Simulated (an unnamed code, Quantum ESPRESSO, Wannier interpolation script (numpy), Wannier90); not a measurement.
# Spin Hall response of RuN, part 2 of 3

Aim: the intrinsic spin Hall conductivity of RuN and its change with filling.

Quantum ESPRESSO and Wannier90; PBE, plane waves, spinors with spin–orbit coupling; Wannier interpolation.

So far. Step 2 (Self-consistent run): The run, held to time reversal, converged; its Fermi energy lies at 16.30 eV on this program's zero.

### Step 7. Check of the interpolation

Level of this step: PBE plane-wave DFT on spinors with spin-orbit coupling, PseudoDojo norm-conserving fully relativistic potentials; Wannier interpolation (Wannier90).

Before any sum the model is held against the path.

Input file w.win:

```
(the same file with)
geninterp = true
```

The run is started by

```
$ OMP_NUM_THREADS=1 postw90.x w > geninterp.out
```

Output:

```text
[excerpt: banners, tables of k-points and intermediate centres left out]
                                    SYSTEM
                                    ------
                              Lattice Vectors (Ang)
                    a_1     0.000000   2.282137   2.282137
                    a_2     2.282137   0.000000   2.282137
                    a_3     2.282137   2.282137   0.000000
                   Unit Cell Volume:      23.77142  (Ang^3)
                        Reciprocal-Space Vectors (Ang^-1)
                    b_1    -1.376601   1.376601   1.376601
                    b_2     1.376601  -1.376601   1.376601
                    b_3     1.376601   1.376601  -1.376601
 *----------------------------------------------------------------------------*
 |   Site       Fractional Coordinate          Cartesian Coordinate (Ang)     |
 +----------------------------------------------------------------------------+
 | ru   1   0.00000   0.00000   0.00000   |    0.00000   0.00000   0.00000    |
 | n    1   0.75000   0.75000   0.75000   |    3.42321   3.42321   3.42321    |
 *----------------------------------------------------------------------------*
 *-------------------------------- POSTW90 -----------------------------------*
 |  Number of Wannier Functions               :                20             |
 |  Number of electrons per state             :                 1             |
 |  Scissor shift applied to conduction bands :             0.000             |
 |  Number of valence bands                   :       not defined             |
 |  Fermi energy (eV)                         :             0.000             |
 |  Output verbosity (1=low, 5=high)          :                 1             |
 |  Timing Level (1=low, 5=high)              :                 1             |
[... cut ...]
 |  Global interpolation k-points defined     :                 F             |
 *----------------------------------------------------------------------------*
 *----------------------------------------------------------------------------*
 *------------------------Generic Band Interpolation--------------------------*
 |  Compute Properties at given k-points      :                 T             |
 |  Calculate band gradients                  :                 F             |
 |  Write data into a single file             :                 T             |
 *----------------------------------------------------------------------------*
 *---------------------------------- K-MESH ----------------------------------*
 +----------------------------------------------------------------------------+
 |                    Distance to Nearest-Neighbour Shells                    |
 |                    ------------------------------------                    |
 |          Shell             Distance (Ang^-1)          Multiplicity         |
 |          -----             -----------------          ------------         |
 +----------------------------------------------------------------------------+
 | The b-vectors are chosen automatically                                     |
 | The following shells are used:                       1                     |
 +----------------------------------------------------------------------------+
 |                        Shell   # Nearest-Neighbours                        |
 |                        -----   --------------------                        |
 |                          1               8                                 |
 +----------------------------------------------------------------------------+
 | Completeness relation is fully satisfied [Eq. (B1), PRB 56, 12847 (1997)]  |
 +----------------------------------------------------------------------------+
 |                  b_k Vectors (Ang^-1) and Weights (Ang^2)                  |
 |                  ----------------------------------------                  |
 |            No.         b_k(x)      b_k(y)      b_k(z)        w_b           |
 |            ---        --------------------------------     --------        |
 +----------------------------------------------------------------------------+
 |                           b_k Directions (Ang^-1)                          |
 |                           -----------------------                          |
 |            No.           x           y           z                         |
 |            ---        --------------------------------                     |
 +----------------------------------------------------------------------------+
 Reading restart information from file w.chk :
 written on   at 21:06:10 ... done
 *---------------------------------------------------------------------------*
 |                      Generic Band Interpolation routines                  |
 *---------------------------------------------------------------------------*
 |                                All done.                                  |
 *---------------------------------------------------------------------------*
 *===========================================================================*
 *===========================================================================*
 All done: postw90 exiting
```

Wannier model against the run's bands. Electronic bands along the path, in eV, zero at the Fermi level; # counts the bands kept:

| point | #5 | #6 | #7 | #8 | #9 | #10 | #11 | #12 |
| --- | --- | --- | --- | --- | --- | --- | --- | --- |
| Γ | -1.62 | -1.62 | -1.62 | -1.62 | 1.30 | 1.30 | 4.58 | 4.58 |
| halfway | -2.67 | -2.67 | -1.15 | -1.15 | 2.85 | 2.85 | 3.00 | 3.00 |
| X | -2.65 | -2.65 | -0.65 | -0.65 | 0.22 | 0.22 | 0.69 | 0.69 |
| halfway | -2.75 | -2.73 | -0.93 | -0.81 | -0.44 | -0.29 | 0.99 | 1.03 |
| U | -3.22 | -3.10 | -1.34 | -1.20 | -0.25 | -0.19 | 1.31 | 1.59 |
| halfway | -2.89 | -2.75 | -1.55 | -1.37 | -0.34 | -0.28 | 1.06 | 1.26 |
| K | -3.22 | -3.10 | -1.34 | -1.20 | -0.25 | -0.19 | 1.31 | 1.59 |
| halfway | -2.15 | -2.06 | -1.29 | -1.23 | 1.36 | 1.41 | 2.61 | 2.65 |
| Γ | -1.62 | -1.62 | -1.62 | -1.62 | 1.30 | 1.30 | 4.58 | 4.58 |
| halfway | -1.74 | -1.74 | -1.74 | -1.62 | 1.79 | 1.79 | 3.83 | 3.98 |
| L | -1.24 | -1.24 | -1.06 | -1.06 | -0.65 | -0.65 | 2.53 | 2.53 |

The same for DFT:

| point | #5 | #6 | #7 | #8 | #9 | #10 | #11 | #12 |
| --- | --- | --- | --- | --- | --- | --- | --- | --- |
| Γ | -1.62 | -1.62 | -1.62 | -1.62 | 1.30 | 1.30 | 4.31 | 4.31 |
| X | -2.68 | -2.68 | -0.65 | -0.65 | 0.23 | 0.23 | 0.68 | 0.68 |
| U | -3.20 | -3.08 | -1.34 | -1.20 | -0.25 | -0.20 | 1.30 | 1.58 |
| K | -3.20 | -3.08 | -1.34 | -1.20 | -0.25 | -0.20 | 1.30 | 1.58 |
| Γ | -1.62 | -1.62 | -1.62 | -1.62 | 1.30 | 1.30 | 4.31 | 4.31 |
| L | -1.24 | -1.24 | -1.06 | -1.06 | -0.68 | -0.68 | 2.55 | 2.55 |

Read from the output:

```yaml
miss_along_the_path_near_the_fermi_energy_r_m_s: 0.007 eV
miss_along_the_path_near_the_fermi_energy_largest: 0.0329 eV
```

### Step 8. Interpolation on dense meshes

The spin Berry curvature peaks sharply where spin–orbit coupling splits states near the Fermi energy, so the sum is repeated on finer meshes, and a temperature smooths the occupation step.

A script takes Wannier90's subspace and gauge as they are, with no iterations of its own, and reads the exact spin matrices. Pairs of states closer than 0.02 eV are damped in the spin and orbital sums (the key broadening serves the optics alone). Meshes are rounded to multiples of the Wannier mesh, and the results are averaged over the point group, which imposes its zeros and equalities. 

Input file berry.in:

```
seed = w
model = wannier90
reduce_mesh = true
fermi_energy = 16.29846
temperature = 100
threads = 2
electrons = 13
meshes = 35 35 35  80 80 80  120 120 120
outer_window = -0.6 36.89
frozen_window = -0.6 19.3
broadening = 0.2
plane = -0.5 -0.0 -0.5  1 0 0  0 0 1
plane_points = 61
node_window = 0.2
node_mesh = 14
```

The run is started by

```
$ python berry.py berry.in
```

Output:

```text
Wannier interpolation of Berry-phase quantities

 bands 32, functions 20, k-points 125 (5 5 5), neighbours 8
 states in the outer window: 28 to 31; frozen: 12 to 18
 subspace: Omega_I = 16.5841 A^2 [...]; least singular value of the projections 2.47e-01; [...]; share on the trial orbitals 0.9887
 total spread 20.4719 A^2
   n      centre (A)                     spread (A^2)
   1    0.0000    0.0000    0.0000     2.2994
   2    0.0000    0.0000    0.0000     2.2994
   3    0.0000    0.0000    0.0000     0.8858
   4    0.0000    0.0000    0.0000     0.8858
   5    0.0000    0.0000    0.0000     0.9556
   6    0.0000    0.0000    0.0000     0.9556
[...]
sums are averaged over 48 operations of the point group (24 with time reversal)
 Fermi level of the model for 13 electrons at 100 K: 16.2845 eV (-14 meV from the typed one)
 model ready after 5 s

 anomalous Hall conductivity at the Fermi level (S/cm)
   mesh            T = 0: yz          zx          xy    |  T: yz          zx          xy       seconds   points summed
   35   35   35          0.0         0.0         0.0  |         0.0         0.0         0.0      18.7     42875
   80   80   80          0.0         0.0         0.0  |         0.0         0.0         0.0       9.3     18125
  120  120  120          0.0         0.0         0.0  |         0.0         0.0         0.0      22.4     51625
 mesh 35 35 35: spin Hall z:xy x:yz y:zx     -29.7     -29.7     -29.7; orbital    2015.0    2015.0    2015.0; Nernst   0.000   0.000   0.000
 mesh 80 80 80: spin Hall z:xy x:yz y:zx     -43.5     -43.5     -43.5; orbital    2016.7    2016.7    2016.7; Nernst   0.000   0.000   0.000
 mesh 120 120 120: spin Hall z:xy x:yz y:zx     -33.9     -33.9     -33.9; orbital    2015.8    2015.8    2015.8; Nernst   0.000   0.000   0.000
 largest part removed by the averaging on the shifted mesh 35 35 35 (noise of model and mesh): ahc 8, shc 55, ohc 6

 at the Fermi level, T = 100 K: states below 13.000, density of states 1.203 /eV a cell
[...]
plasma energies xx yy zz (eV):    5.727    5.727    5.727
[...]
spin Hall conductivity ((hbar/e) S/cm); rows current, columns field
   x         0.0        0.0        0.0
             0.0        0.0      -33.9
             0.0       33.9        0.0
   y         0.0        0.0       33.9
             0.0        0.0        0.0
           -33.9        0.0        0.0
   z         0.0      -33.9        0.0
            33.9        0.0        0.0
             0.0        0.0        0.0
 orbital (atom-centred) Hall conductivity ((hbar/e) S/cm); rows current, columns field
   x         0.0        0.0        0.0
             0.0        0.0     2015.8
             0.0    -2015.8        0.0
   y         0.0        0.0    -2015.8
             0.0        0.0        0.0
          2015.8        0.0        0.0
   z         0.0     2015.8        0.0
         -2015.8        0.0        0.0
             0.0        0.0        0.0
[...]
curvature map on 61 x 61 points: largest |Omega| x y z (A^2)        9.6        0.0        9.6

 touching points of neighbouring bands within 0.2 eV: 40 found (3 s; the search isn't exhaustive)
    k (fractional)              lower band  E-EF (eV)  Chern number
  -0.1280   0.2965  -0.1280       13      -0.052 line or unresolved
   0.2965  -0.1280  -0.1280       13      -0.052 line or unresolved
  -0.1279  -0.1279   0.2966       13      -0.052 line or unresolved
   0.1490   0.1490  -0.2841       13      -0.108 line or unresolved
  -0.2839   0.1493   0.1494       13      -0.109 line or unresolved
   0.1493  -0.2839   0.1494       13      -0.109 line or unresolved
   0.2757   0.4405   0.4405       13      -0.158 line or unresolved
   0.4405   0.2757   0.4405       13      -0.158 line or unresolved
   0.4404   0.4404   0.2758       13      -0.157 line or unresolved
  -0.1163   0.0000  -0.4201       13      -0.026 line or unresolved
   0.0000  -0.1163  -0.4201       13      -0.026 line or unresolved
  -0.1162  -0.4201   0.0000       13      -0.025 line or unresolved
  -0.4201  -0.1162   0.0000       13      -0.025 line or unresolved
  -0.4201   0.0000  -0.1162       13      -0.026 line or unresolved
   0.0000  -0.4201  -0.1162       13      -0.026 line or unresolved
   0.4394   0.0000   0.1626       13      -0.151 line or unresolved
   0.0000   0.4393   0.1624       13      -0.150 line or unresolved
   0.1576   0.4370   0.0000       13      -0.134 line or unresolved
   0.4370   0.1576   0.0000       13      -0.134 line or unresolved
   0.1573   0.0000   0.4369       13      -0.134 line or unresolved
   0.0000   0.1619   0.4391       13      -0.149 line or unresolved
  -0.3386   0.2878   0.3736       13       0.110 line or unresolved
   0.2878  -0.3386   0.3736       13       0.110 line or unresolved
   0.0548  -0.3442   0.0548       13       0.079 line or unresolved
  -0.3463   0.0516   0.0516       13       0.084 line or unresolved
   0.0803   0.0803  -0.3275       13       0.041 line or unresolved
   0.2453  -0.1741  -0.4195       13      -0.164 line or unresolved
  -0.1741   0.2453  -0.4195       13      -0.164 line or unresolved
   0.2454  -0.4194  -0.1741       13      -0.164 line or unresolved
  -0.4194   0.2454  -0.1741       13      -0.164 line or unresolved
  -0.1741  -0.4194   0.2454       13      -0.164 line or unresolved
  -0.4194  -0.1741   0.2454       13      -0.164 line or unresolved
   0.0861   0.3737  -0.2876       13       0.109 line or unresolved
   0.3737   0.0861  -0.2876       13       0.109 line or unresolved
   0.3738  -0.2876   0.0861       13       0.108 line or unresolved
  -0.2876   0.3738   0.0861       13       0.108 line or unresolved
  -0.2878   0.0858   0.3736       13       0.110 line or unresolved
   0.0858  -0.2878   0.3736       13       0.110 line or unresolved
  -0.2453   0.3352  -0.4195       13      -0.164 line or unresolved
   0.3352  -0.2453  -0.4195       13      -0.164 line or unresolved

 done after 61 s
```

Run time: 62 s. Hardware: 2 threads; peak memory 0.25 GiB.

The model follows the run's bands within 1.5 eV of the Fermi energy to 7 meV r.m.s. and 33 meV at worst, inside the 50 and 400 meV that were set as limits.

On the meshes from coarse to fine the spin Hall component z:xy at 100 K reads -30, -44 and -34 (hbar/e) S/cm. The last step changes it by about 28 %, so the sum is not converged.

T = 100 K, mesh [120, 120, 120]. Spin Hall conductivity, z:xy = x:yz = y:zx against shift of the Fermi energy, zero at the neutral filling:

| shift of the Fermi energy (eV) | spin Hall conductivity, z:xy = x:yz = y:zx ((hbar/e) S/cm) |
| --- | --- |
| -1.50 | -816 |
| -1.40 | -883 |
| -1.30 | -923 |
| -1.20 | -588 |
| -1.10 | -108 |
| -1.00 | -80.8 |
| -0.90 | -95.5 |
| -0.80 | -78.1 |
| -0.65 | -34.7 |
| -0.55 | -24.9 |
| -0.45 | 210 |
| -0.35 | 362 |
| -0.25 | 285 |
| -0.15 | 126 |
| -0.05 | 15.1 |
| 0.00 | -33.9 |
| 0.05 | -75.9 |
| 0.15 | -161 |
| 0.25 | -194 |
| 0.35 | -232 |
| 0.45 | -209 |
| 0.55 | -145 |
| 0.65 | -94.3 |
| 0.80 | 56.4 |
| 0.90 | 232 |
| 1.00 | 348 |
| 1.10 | 452 |
| 1.20 | 560 |
| 1.30 | 665 |
| 1.40 | 699 |
| 1.50 | 713 |

Sign(Ω) log10(1 + |Ω|/Å²), Ω along z of the filled states over k along [1.0, 0.0, 0.0] and k along [0.0, 0.0, 1.0].

Ten even steps from '0' (-0.84) to '9' (0.84), each cell a mean:
```
432111222333444555666777777654
321111112233444555566565666543
211000011123444554445556655432
111024442122334555555555544331
211044442112344555555555443332
221044432223444555555554444422
221112222234444555555444444522
332222123344444555554444444433
333332233444444555444444445433
444433444444444554444444445444
444444444444445554444444444444
555555555555555555555555555555
555455555555544555555555665555
665455555555444555555667766666
665555555544444555556678777766
774555555444444555567777788877
775555544444444555677765559877
766655444444444556788755559887
866554444444444566778755579888
765443344455544555678889999887
654333434334444555667788888876
543222222333444555666777888765
```
Columns: k along [1.0, 0.0, 0.0] from -0.5 to 0.5; rows upwards: k along [0.0, 0.0, 1.0] from -0.5 to 0.5.

Touching points found near the Fermi energy:

| k1 | k2 | k3 | lower band of the model | E - EF (eV) | Chern number (0: line or unresolved) |
| --- | --- | --- | --- | --- | --- |
| -0.128 | 0.2965 | -0.128 | 13 | -0.052 | 0 |
| 0.2965 | -0.128 | -0.128 | 13 | -0.052 | 0 |
| -0.1279 | -0.1279 | 0.2966 | 13 | -0.052 | 0 |
| 0.149 | 0.149 | -0.2841 | 13 | -0.108 | 0 |
| -0.2839 | 0.1493 | 0.1494 | 13 | -0.109 | 0 |
| 0.1493 | -0.2839 | 0.1494 | 13 | -0.109 | 0 |
| 0.2757 | 0.4405 | 0.4405 | 13 | -0.158 | 0 |
| 0.4405 | 0.2757 | 0.4405 | 13 | -0.158 | 0 |
| 0.4404 | 0.4404 | 0.2758 | 13 | -0.157 | 0 |
| -0.1163 | 0 | -0.4201 | 13 | -0.026 | 0 |
| 0 | -0.1163 | -0.4201 | 13 | -0.026 | 0 |
| -0.1162 | -0.4201 | 0 | 13 | -0.025 | 0 |
| -0.4201 | -0.1162 | 0 | 13 | -0.025 | 0 |
| -0.4201 | 0 | -0.1162 | 13 | -0.026 | 0 |
| 0 | -0.4201 | -0.1162 | 13 | -0.026 | 0 |
| 0.4394 | 0 | 0.1626 | 13 | -0.151 | 0 |
| 0 | 0.4393 | 0.1624 | 13 | -0.15 | 0 |
| 0.1576 | 0.437 | 0 | 13 | -0.134 | 0 |
| 0.437 | 0.1576 | 0 | 13 | -0.134 | 0 |
| 0.1573 | 0 | 0.4369 | 13 | -0.134 | 0 |
| 0 | 0.1619 | 0.4391 | 13 | -0.149 | 0 |
| -0.3386 | 0.2878 | 0.3736 | 13 | 0.11 | 0 |
| 0.2878 | -0.3386 | 0.3736 | 13 | 0.11 | 0 |
| 0.0548 | -0.3442 | 0.0548 | 13 | 0.079 | 0 |
| -0.3463 | 0.0516 | 0.0516 | 13 | 0.084 | 0 |
| 0.0803 | 0.0803 | -0.3275 | 13 | 0.041 | 0 |
| 0.2453 | -0.1741 | -0.4195 | 13 | -0.164 | 0 |
| -0.1741 | 0.2453 | -0.4195 | 13 | -0.164 | 0 |
| 0.2454 | -0.4194 | -0.1741 | 13 | -0.164 | 0 |
| -0.4194 | 0.2454 | -0.1741 | 13 | -0.164 | 0 |
| -0.1741 | -0.4194 | 0.2454 | 13 | -0.164 | 0 |
| -0.4194 | -0.1741 | 0.2454 | 13 | -0.164 | 0 |
| 0.0861 | 0.3737 | -0.2876 | 13 | 0.109 | 0 |
| 0.3737 | 0.0861 | -0.2876 | 13 | 0.109 | 0 |
| 0.3738 | -0.2876 | 0.0861 | 13 | 0.108 | 0 |
| -0.2876 | 0.3738 | 0.0861 | 13 | 0.108 | 0 |
| -0.2878 | 0.0858 | 0.3736 | 13 | 0.11 | 0 |
| 0.0858 | -0.2878 | 0.3736 | 13 | 0.11 | 0 |
| -0.2453 | 0.3352 | -0.4195 | 13 | -0.164 | 0 |
| 0.3352 | -0.2453 | -0.4195 | 13 | -0.164 | 0 |

(Part 2 of 3 ends here.)

[Logs and program files are shortened in this print: banners, set-up blocks, solver, clock and traceback lines can be left out without a mark of their own.]

[Logs are printed without paths, hosts, clocks, repeated set-up lines and the standing remarks that a program may print on its own settings, such as how far it seeks lower states.]

[Hosts, paths, dates, database ids (printed as entryN), source tags and the programs' standing remarks are cut or masked in the printed files.]

[Where a cell is said to come from a database of computed structures, the database is the Materials Project.]

[Lattice constants of own cells that a recipe calls measured were typed without a cited source.]

[This study's Quantum ESPRESSO runs used version 7.5.]
